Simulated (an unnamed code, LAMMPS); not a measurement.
# Amorphous poly(vinylidene fluoride) (as short chains C12F10H16) at 300 K (114 atoms): cheaper and dearer calculations compared

One fixed geometry of amorphous poly(vinylidene fluoride) (as short chains C12F10H16) at 300 K (114 atoms) is solved on a ladder of settings. A setting counts as converged where the r.m.s. difference of forces stays under 1 % of the r.m.s. force.

Main program and level: unnamed code; Kohn-Sham DFT, PBE+D3(BJ), PAW (set soft_2), plane waves.

### Step 1. Set-up

The cell holds 114 atoms: 36 C, 30 F and 48 H. Cell: a = 10.302 Å, b = 10.302 Å, c = 10.302 Å, α = 90.0°, β = 90.0°, γ = 90.0°. 3 poly(vinylidene fluoride) chains of 5 units with methyl end groups placed at random, at 1.6 g/cm³; overlaps pushed apart, then 20 ps at 800 K with MMFF94 bonds, angles, torsions, charges and radii (Halgren, J. Comput. Chem. 17, 490 (1996)) in harmonic and 12-6 forms. Snapshot after 30 ps at 300 K and fixed volume.

Limits known from the start: The network of contacts between molecules at the start is that of the classical potential that made the cell, and needn't be the one that DFT or experiment would give. The density was typed from a rule of thumb and may lie off the real one at this temperature. The Brillouin zone is sampled at Γ only, in a cell whose shortest periodic width is 10 Å.

### Step 2. How the cell was made

A classical potential supplies the starting structure, since it reaches far longer times than DFT.

This step: classical MD, MMFF94 bonds, angles, torsions, charges and radii (Halgren, J. Comput. Chem. 17, 490 (1996)) in harmonic and 12-6 forms; charges of ions scaled by 0.8 (LAMMPS 22 Jul 2025 - Update 4).

in.lmp

```
# amorphous poly(vinylidene fluoride)
units real
atom_style full
boundary p p p
bond_style harmonic
angle_style harmonic
dihedral_style opls
improper_style harmonic
special_bonds lj 0 0 0.5 coul 0 0 0.75
read_data data.lmp
neigh_modify delay 0 every 1 check yes one 4000
comm_modify cutoff 12.0
timestep 0.5
thermo_style custom step time temp pe press density
thermo_modify norm yes
# push overlapping molecules apart
pair_style soft 2.6
pair_coeff * * 0.0
variable a equal ramp(1,60)
fix ad all adapt 1 pair soft a * * v_a
velocity all create 800 276114 mom yes dist gaussian
fix lim all nve/limit 0.03
fix lan all langevin 800 800 50 276115 zero yes
thermo 1000
run 3000 post no
unfix ad
pair_style lj/cut/coul/long 9.0
pair_modify mix arithmetic tail yes
pair_coeff 1 1 0.0678 3.3680   # C
pair_coeff 2 2 0.0801 2.5590   # F
pair_coeff 3 3 0.0216 2.5400   # H
kspace_style pppm 1.0e-4
thermo 100
minimize 1e-5 1e-3 300 3000
# [... 15 lines left out ...]
compute msd all msd com yes
thermo 7500
fix md all nvt temp 300 300 100
run 30000 post no
print "== T300: mean square displacement over the hold $(c_msd[4]:%.2f) A^2"
unfix md
uncompute msd
write_dump all custom T300.dump id type xs ys zs modify sort id
```

Command:

```console
lmp -in in.lmp -log none -nocite
```

Numbers of over 12 decimals in the logs are rounded to 6 here.

What it wrote:

```text
LAMMPS (22 Jul 2025 - Update 4)
Reading data file ...
  orthogonal box = (0 0 0) to (10.30155 10.30155 10.30155)
  114 atoms
  orthogonal box = (0 0 0) to (10.30155 10.30155 10.30155)
  111 bonds
  216 angles
  297 dihedrals
   Step          Time           Temp          PotEng         Press         Density
         0   0              800            1.1630983      6076.5218      1.5960015
      1000   500            786.02075      3.737239       36070.359      1.5960015
      2000   1000           662.95407      4.1408417      56912.579      1.5960015
      3000   1500           605.02723      4.0640489      61695.276      1.5960015
WARNING: Bond/angle/dihedral extent > half of periodic box length
PPPM initialization ...
  G vector (1/distance) = 0.29442115
  grid = 6 6 6
  estimated relative force accuracy = 2.4800658e-05
WARNING: Bond/angle/dihedral extent > half of periodic box length
   Step          Time           Temp          PotEng         Press         Density
      3000   1500           605.02723     -0.60103002    -3112.2593      1.5960015
      3100   1550           605.02723     -2.6927525      11977.02       1.5960015
[... 12 lines left out ...]
      2000   1000           636.25598     -0.50267259     35051.128      1.5960015
WARNING: Bond/angle/dihedral extent > half of periodic box length
WARNING: Bond/angle/dihedral extent > half of periodic box length
   Step          Time           Temp          PotEng         Press         Density
      2000   1000           636.25598     -0.50267259     35051.128      1.5960015
[... 5 lines left out ...]
WARNING: Bond/angle/dihedral extent > half of periodic box length
WARNING: Bond/angle/dihedral extent > half of periodic box length
   Step          Time           Temp          PotEng         Press         Density
[... 4 lines left out ...]
   Step          Time           Temp          PotEng         Press         Density
[... 2 lines left out ...]
     52500   51500          317.79396     -1.9966554     -12007.55       1.5960015
     60000   59000          330.31122     -2.1551563     -1856.3216      1.5960015
     67500   66500          364.90033     -2.0322248      10018.215      1.5960015
     72000   71000          329.96373     -2.1371269      2789.4322      1.5960015
WARNING: Bond/angle/dihedral extent > half of periodic box length
== T300: mean square displacement over the hold 1.13 A^2
```

The input also reads data.lmp (atoms, bonds and types; not printed here).

### Step 3. Plane-wave single point

This run is the reference for what follows, at a cutoff of 420 eV.

input.yaml

```yaml
crystal:
  lattice:
    - [10.30155, 0.0, 0.0]
    - [0.0, 10.30155, 0.0]
    - [0.0, 0.0, 10.30155]
  atoms:
    - { symbol: C, position: [0.61375, 0.23066, 0.26887] }
    - { symbol: C, position: [0.60712, 0.18548, 0.12444] }
    - { symbol: C, position: [0.54459, 0.05208, 0.13216] }
    - { symbol: F, position: [0.41392, 0.07008, 0.15628] }
    - { symbol: F, position: [0.5998, 0.99159, 0.23986] }
    - { symbol: C, position: [0.56118, 0.98013, 0.00907] }
    - { symbol: C, position: [0.51817, 0.84552, 0.03529] }
    - { symbol: F, position: [0.3879, 0.84459, 0.06052] }
    - { symbol: F, position: [0.58486, 0.78673, 0.12787] }
    - { symbol: C, position: [0.53631, 0.75871, 0.91942] }
    - { symbol: C, position: [0.41867, 0.76097, 0.83448] }
    - { symbol: F, position: [0.38456, 0.88778, 0.81526] }
    - { symbol: F, position: [0.32163, 0.69458, 0.90248] }
    - { symbol: C, position: [0.43038, 0.69337, 0.70068] }
    - { symbol: C, position: [0.48302, 0.79851, 0.60389] }
    - { symbol: F, position: [0.38416, 0.88428, 0.58612] }
    - { symbol: F, position: [0.58354, 0.86713, 0.65689] }
    - { symbol: C, position: [0.51806, 0.74638, 0.4649] }
    - { symbol: C, position: [0.62979, 0.65465, 0.46802] }
    - { symbol: F, position: [0.5789, 0.53926, 0.50752] }
    - { symbol: F, position: [0.71095, 0.68872, 0.5683] }
    - { symbol: C, position: [0.70916, 0.64616, 0.34358] }
    - { symbol: H, position: [0.63628, 0.32812, 0.27544] }
    - { symbol: H, position: [0.69485, 0.17588, 0.31746] }
    - { symbol: H, position: [0.52129, 0.20531, 0.30937] }
    - { symbol: H, position: [0.54513, 0.25439, 0.06634] }
    - { symbol: H, position: [0.70083, 0.18042, 0.07906] }
    - { symbol: H, position: [0.66375, 0.99163, 0.9785] }
    - { symbol: H, position: [0.49494, 0.0178, 0.94096] }
    - { symbol: H, position: [0.54478, 0.65711, 0.9518] }
    - { symbol: H, position: [0.62587, 0.78563, 0.86454] }
    - { symbol: H, position: [0.33265, 0.67184, 0.6716] }
    - { symbol: H, position: [0.48826, 0.61276, 0.70955] }
    - { symbol: H, position: [0.55928, 0.83225, 0.41214] }
    - { symbol: H, position: [0.4328, 0.70835, 0.41303] }
    - { symbol: H, position: [0.73252, 0.74051, 0.31455] }
    - { symbol: H, position: [0.80177, 0.58924, 0.36239] }
    - { symbol: H, position: [0.66487, 0.60063, 0.26002] }
    - { symbol: C, position: [0.61909, 0.21205, 0.74081] }
    - { symbol: C, position: [0.6707, 0.1443, 0.61959] }
    - { symbol: C, position: [0.78832, 0.06581, 0.66784] }
    - { symbol: F, position: [0.88366, 0.14684, 0.69684] }
    - { symbol: F, position: [0.75806, 0.98903, 0.77611] }
    - { symbol: C, position: [0.82395, 0.97563, 0.55958] }
    - { symbol: C, position: [0.93712, 0.89013, 0.59283] }
    - { symbol: F, position: [0.96194, 0.80873, 0.49406] }
    - { symbol: F, position: [0.90857, 0.81238, 0.69649] }
    - { symbol: C, position: [0.05991, 0.95708, 0.63634] }
    - { symbol: C, position: [0.11423, 0.04851, 0.53573] }
    - { symbol: F, position: [0.16993, 0.98058, 0.43206] }
    - { symbol: F, position: [0.01901, 0.13062, 0.48859] }
    - { symbol: C, position: [0.21538, 0.14033, 0.59085] }
    - { symbol: C, position: [0.26809, 0.23682, 0.49432] }
    - { symbol: F, position: [0.38045, 0.28277, 0.54896] }
    - { symbol: F, position: [0.30061, 0.17402, 0.38668] }
    - { symbol: C, position: [0.17793, 0.35282, 0.46711] }
    - { symbol: C, position: [0.24394, 0.47214, 0.40829] }
    - { symbol: F, position: [0.32311, 0.52823, 0.49161] }
    - { symbol: F, position: [0.14569, 0.55622, 0.38827] }
    - { symbol: C, position: [0.31708, 0.44964, 0.28608] }
    - { symbol: H, position: [0.58235, 0.13846, 0.80513] }
    - { symbol: H, position: [0.69677, 0.26236, 0.78252] }
    - { symbol: H, position: [0.55051, 0.28974, 0.71148] }
    - { symbol: H, position: [0.69978, 0.21448, 0.54326] }
    - { symbol: H, position: [0.59969, 0.07996, 0.57263] }
    - { symbol: H, position: [0.74595, 0.9079, 0.53573] }
    - { symbol: H, position: [0.83851, 0.02156, 0.4655] }
    - { symbol: H, position: [0.13668, 0.88373, 0.65277] }
    - { symbol: H, position: [0.0391, 0.00885, 0.73144] }
    - { symbol: H, position: [0.18499, 0.1893, 0.67898] }
    - { symbol: H, position: [0.29336, 0.07138, 0.63081] }
    - { symbol: H, position: [0.1293, 0.37916, 0.55193] }
    - { symbol: H, position: [0.10298, 0.31668, 0.40092] }
    - { symbol: H, position: [0.26579, 0.40127, 0.20873] }
    - { symbol: H, position: [0.34732, 0.53937, 0.24704] }
    - { symbol: H, position: [0.41077, 0.40757, 0.30732] }
    - { symbol: C, position: [0.29267, 0.3908, 0.92793] }
    - { symbol: C, position: [0.28789, 0.25696, 0.98819] }
    [... 30 atom lines left out ...]
    - { symbol: H, position: [0.9799, 0.64729, 0.23707] }
    - { symbol: H, position: [0.05068, 0.52272, 0.91445] }
    - { symbol: H, position: [0.97727, 0.66259, 0.84686] }
    - { symbol: H, position: [0.80304, 0.45786, 0.65234] }
    - { symbol: H, position: [0.95338, 0.53573, 0.65141] }
    - { symbol: H, position: [0.94102, 0.35998, 0.6915] }
kpoints:
  mp_grid: { grid: [1, 1, 1] }
hamiltonian:
  xc: pbe
  dispersion: d3bj
scf:
  occupations: { method: fixed }
output:
  forces: true
  stress: true
  populations: intrinsic
  dos:
    method: { smearing: { sigma: 0.08 } }
    de: 0.1
    projected: { site_lists: { C: [C], F: [F], H: [H] } }
  eigenvalues: true
  write_density: true
  write_potential: true
  volumetric_format: npy
  elf: true
```

Command:

```console
dft run input.yaml --threads 8 --pin off --max-ram 15872MiB --backend cpu --events-out ev --progress --plain --runs-dir out
```

What it wrote:

```text
Engine: dft, x86_64-unknown-linux-gnu
Pseudopotentials: kind: paw
Pseudopotential: C, paw, valence charge 4, recommended cutoff 420 eV (normal), C.paw
Pseudopotential: F, paw, valence charge 7, recommended cutoff 420 eV (normal), F.paw
Pseudopotential: H, paw, valence charge 1, recommended cutoff 420 eV (normal), H.paw
[... 5 lines on functional and potentials left out ...]
Crystal: 114 atoms, lattice volume = 1093.220 Å³
Basis set: ecut = 420 eV, 21367 PW (Γ), exchange–correlation on 144×144×144 points (8 copies of the dense FFT grid, shifted against one another)
Bands: 315, of which v1, the nominal top of the filled ones, is band 201 counted from 1 (200 counted from 0)
Symmetry: 1 space group operations
Space group: P1 (ITA 1), of the structure as read, at distance tolerance 1.0e-4 Å
k-points: 1
[... 7 lines on functional and potentials left out ...]
Initial density: superposition of atomic densities (neutral atoms: chi_scale 0, normalization atom), corrected by the library's trained network
Initial wavefunctions: pseudopotential atomic-orbital guess
Functional: x = pbe(κ = 0.804, μ = 0.219515), c = pbe(β = 0.066725)
SCF iter   1: F=—  HF=-34043.693703 eV  |F-HF|=—  |Δ(HF+E_count)|=         —  Δρ=5.16e-3  dr2=2.95e-1  ethr=1.77e-3  ⟨swp⟩=5.0  Hψ=1071  notcnv=0  defer=112
preconditioner: auto → Resta (q_TF=auto, 2.309 Å⁻¹)  ε∞=2.5  [insulator: Δε(μ)=6.076 eV  Ē_g=18.582 eV  n_scr=250 (ndim 8)  ℏωp=22.5 eV  f_vac=0.250  ε∞_Penn≈2.5]
SCF iter   2: F=—  HF=-34043.647207 eV  |F-HF|=—  |Δ(HF+E_count)|=   4.65e-2  Δρ=2.40e-3  dr2=5.28e-2  ethr=7.33e-5  ⟨swp⟩=3.0  Hψ=566  notcnv=0  defer=112
SCF iter   3: F=—  HF=-34043.644945 eV  |F-HF|=—  |Δ(HF+E_count)|=   2.26e-3  Δρ=9.93e-4  dr2=1.24e-2  ethr=1.31e-5  ⟨swp⟩=3.0  Hψ=359  notcnv=0  defer=112
SCF iter   4: F=—  HF=-34043.644404 eV  |F-HF|=—  |Δ(HF+E_count)|=   5.41e-4  Δρ=2.97e-4  dr2=1.10e-3  ethr=3.08e-6  ⟨swp⟩=3.0  Hψ=366  notcnv=0  defer=112
SCF iter   5: F=—  HF=-34043.644468 eV  |F-HF|=—  |Δ(HF+E_count)|=   6.44e-5  Δρ=1.12e-4  dr2=1.43e-4  ethr=2.73e-7  ⟨swp⟩=2.0  Hψ=382  notcnv=0  defer=112
SCF iter   6: F=—  HF=-34043.644484 eV  |F-HF|=—  |Δ(HF+E_count)|=   1.55e-5  Δρ=4.58e-5  dr2=1.76e-5  ethr=3.57e-8  ⟨swp⟩=2.0  Hψ=390  notcnv=0  defer=112
SCF iter   7: F=—  HF=-34043.646139 eV  |F-HF|=—  |Δ(HF+E_count)|=   1.66e-3  Δρ=1.95e-5  dr2=2.89e-6  ethr=4.39e-9  ⟨swp⟩=2.0  Hψ=515  notcnv=0  defer=110
SCF iter   8: F=—  HF=-34043.646139 eV  |F-HF|=—  |Δ(HF+E_count)|=   2.11e-7  Δρ=5.32e-6  dr2=2.98e-7  ethr=7.18e-10  ⟨swp⟩=2.0  Hψ=411  notcnv=0  defer=112
SCF iter   9: F=-34043.646139 eV  HF=-34043.646139 eV  |F-HF|=1.04e-8  |Δ(HF+E_count)|=   4.48e-9  Δρ=1.79e-6  dr2=3.34e-8  ethr=2.49e-11  ⟨swp⟩=19.0  Hψ=2887  notcnv=0
SCF 1 converged in 9 iterations: F = -34043.646139 eV  dr2 = 3.34e-8
  greatest PAW one-centre occupation: 0.935 electrons in one spin orbital (limit 2), on the F atom at site 88 (counted from 0), in its partial waves of l = 0
WARN: The input density's exchange-correlation potential varies sharply where the density is thin. Do not read a vacuum level from v_tot or v_xc, or from such a field of the output density. On a cell that repeats whose density bears no net charge and no dipole along the vacuum's axis use v_es (v_loc + v_h of the components); [...]
SCF converged after 9 iterations
Free energy (F): -34043.646139 eV
Harris-Foulkes:  -34043.646139 eV  (|F-HF|=1.04e-8)
Internal energy: -34043.646139 eV  (E = F + TS)
E sigma→0 (E₀):  -34043.646139 eV
Fermi energy:    -0.478188 eV
--- Per-component energies (eV) ---
  E_band       = -3432.088273
  E_kinetic    = 10174.676611
  E_local      = -39947.726843  (includes V_loc(G=0)·N_el)
  E_nonlocal   = 3259.269835
  E_hartree    = 15555.742443
  E_xc         = -4554.750115
  E_vxc        = -5767.342018  (∫ρ·V_xc dr)
  E_paw        = -9620.932085  (= ΣΔE_a)
  E_vpaw       = -2262.443481  (= ΣTr[D̂ρ^β])
  E_aug_tail   = -0.004524  (compensation charges beyond the density's cutoff)
  E_ewald      = -8904.060171
  E_disp       = -5.861290  (pairwise vdW)
  E_smearing   = -0.000000  (= −TS)
  E_closure    = 0.000000  (closes the sum)
  Σ components = -34043.646139   (vs F -34043.646139, Δ=0.00e0)
--- Forces (eV/Å), atoms counted from 1 ---
  atom   1  C      1.24740849    -2.17481648    -1.14063445
  atom   2  C     -1.00293953     1.02973985     1.25365546
  atom   3  C      0.62605968     2.41502119    -0.20303988
  atom   4  F      0.06071132    -0.35848723     0.69515178
  atom   5  F     -0.43968395    -0.42398399    -0.29802841
  atom   6  C      1.17099422    -0.51957858     1.77421408
  atom   7  C     -0.08998746    -1.22279657    -3.12049053
  atom   8  F      0.13825639     0.37686865     1.51736573
  atom   9  F      0.55182134    -0.63679160     2.25845114
  atom  10  C      0.73191708    -0.81581798    -1.15796798
  atom  11  C      0.40568110    -1.31673667    -0.57059280
  atom  12  F     -1.16338336     0.44162169     0.40491404
  atom  13  F     -0.28501259     0.23176805    -0.74796503
  atom  14  C     -0.55847506     3.94189584     0.51985960
[...]
atom 113  H      0.02990135    -0.43383586     0.41698920
  atom 114  H      0.11586407     0.55781701     0.23173770
  max |Σ_I F_I| component: 1.57e-4 eV/Å
--- Stress (GPa, compression-positive) ---
        5.841153      -0.064644       0.226036
       -0.064644       6.779232       1.409860
        0.226037       1.409860       5.290895
  P = ⅓ Tr σ = 5.9704 GPa (59.704 kbar)
--- Band table (eV) ---
  k-point 0: bands = ["-25.8725", "-25.8499", "-25.7093", "-25.6297", [... 299 levels ...], "12.6273", "12.6805", "12.6946", "12.7695", "12.8359", "12.9153", "12.9256", "12.9496", "13.0607", "13.0661", "13.1663", "13.2628"]
--- intrinsic populations: 114 sites ---
  site symbol       q [e]
     0      C      4.5355
     1      C      4.3464
     2      C      3.4316
[...]
113      H      0.8091
  spilling = -0.000000 (of n_electrons = 402.000000)
```

It took 6 s on 8 threads of Intel Xeon Platinum 8488C (Sapphire Rapids), shared host; peak memory 1.4 GiB; 35 s of CPU time.

The column dr2 measures how far the density is from self-consistency, as an energy; F and HF (Harris–Foulkes) agree once it is small.

The program notes that the exchange-correlation potential is rough where the density is thin.

Numbers from this run:

```yaml
free_energy: -34043.6461 eV
free_energy_per_atom: -298.6285 eV/atom
scf_cycles: 9
pressure: 5.97 GPa
r_m_s_force_component: 1.023 eV/Å
longest_force: 4.015 eV/Å
fermi_energy: -0.4782 eV
spacing_of_highest_filled_and_lowest_empty_level: 6.067 eV
```

The r.m.s. force component of 1.0 eV/Å and the pressure of 6.0 GPa set the scale for the differences below.

(Continued in part 2 of 3.)

[Logs are printed without paths, hosts, clocks, repeated set-up lines and the standing remarks that a program may print on its own settings, such as how far it seeks lower states.]

[Hosts, paths, dates, database ids (printed as entryN), source tags and the programs' standing remarks are cut or masked in the printed files.]

[The MMFF94 radii named for the starting cell were scaled by 0.96; in molecules described by MMFF94, hydrogen bound to N, O or S took a small fixed 12-6 site in their place.]
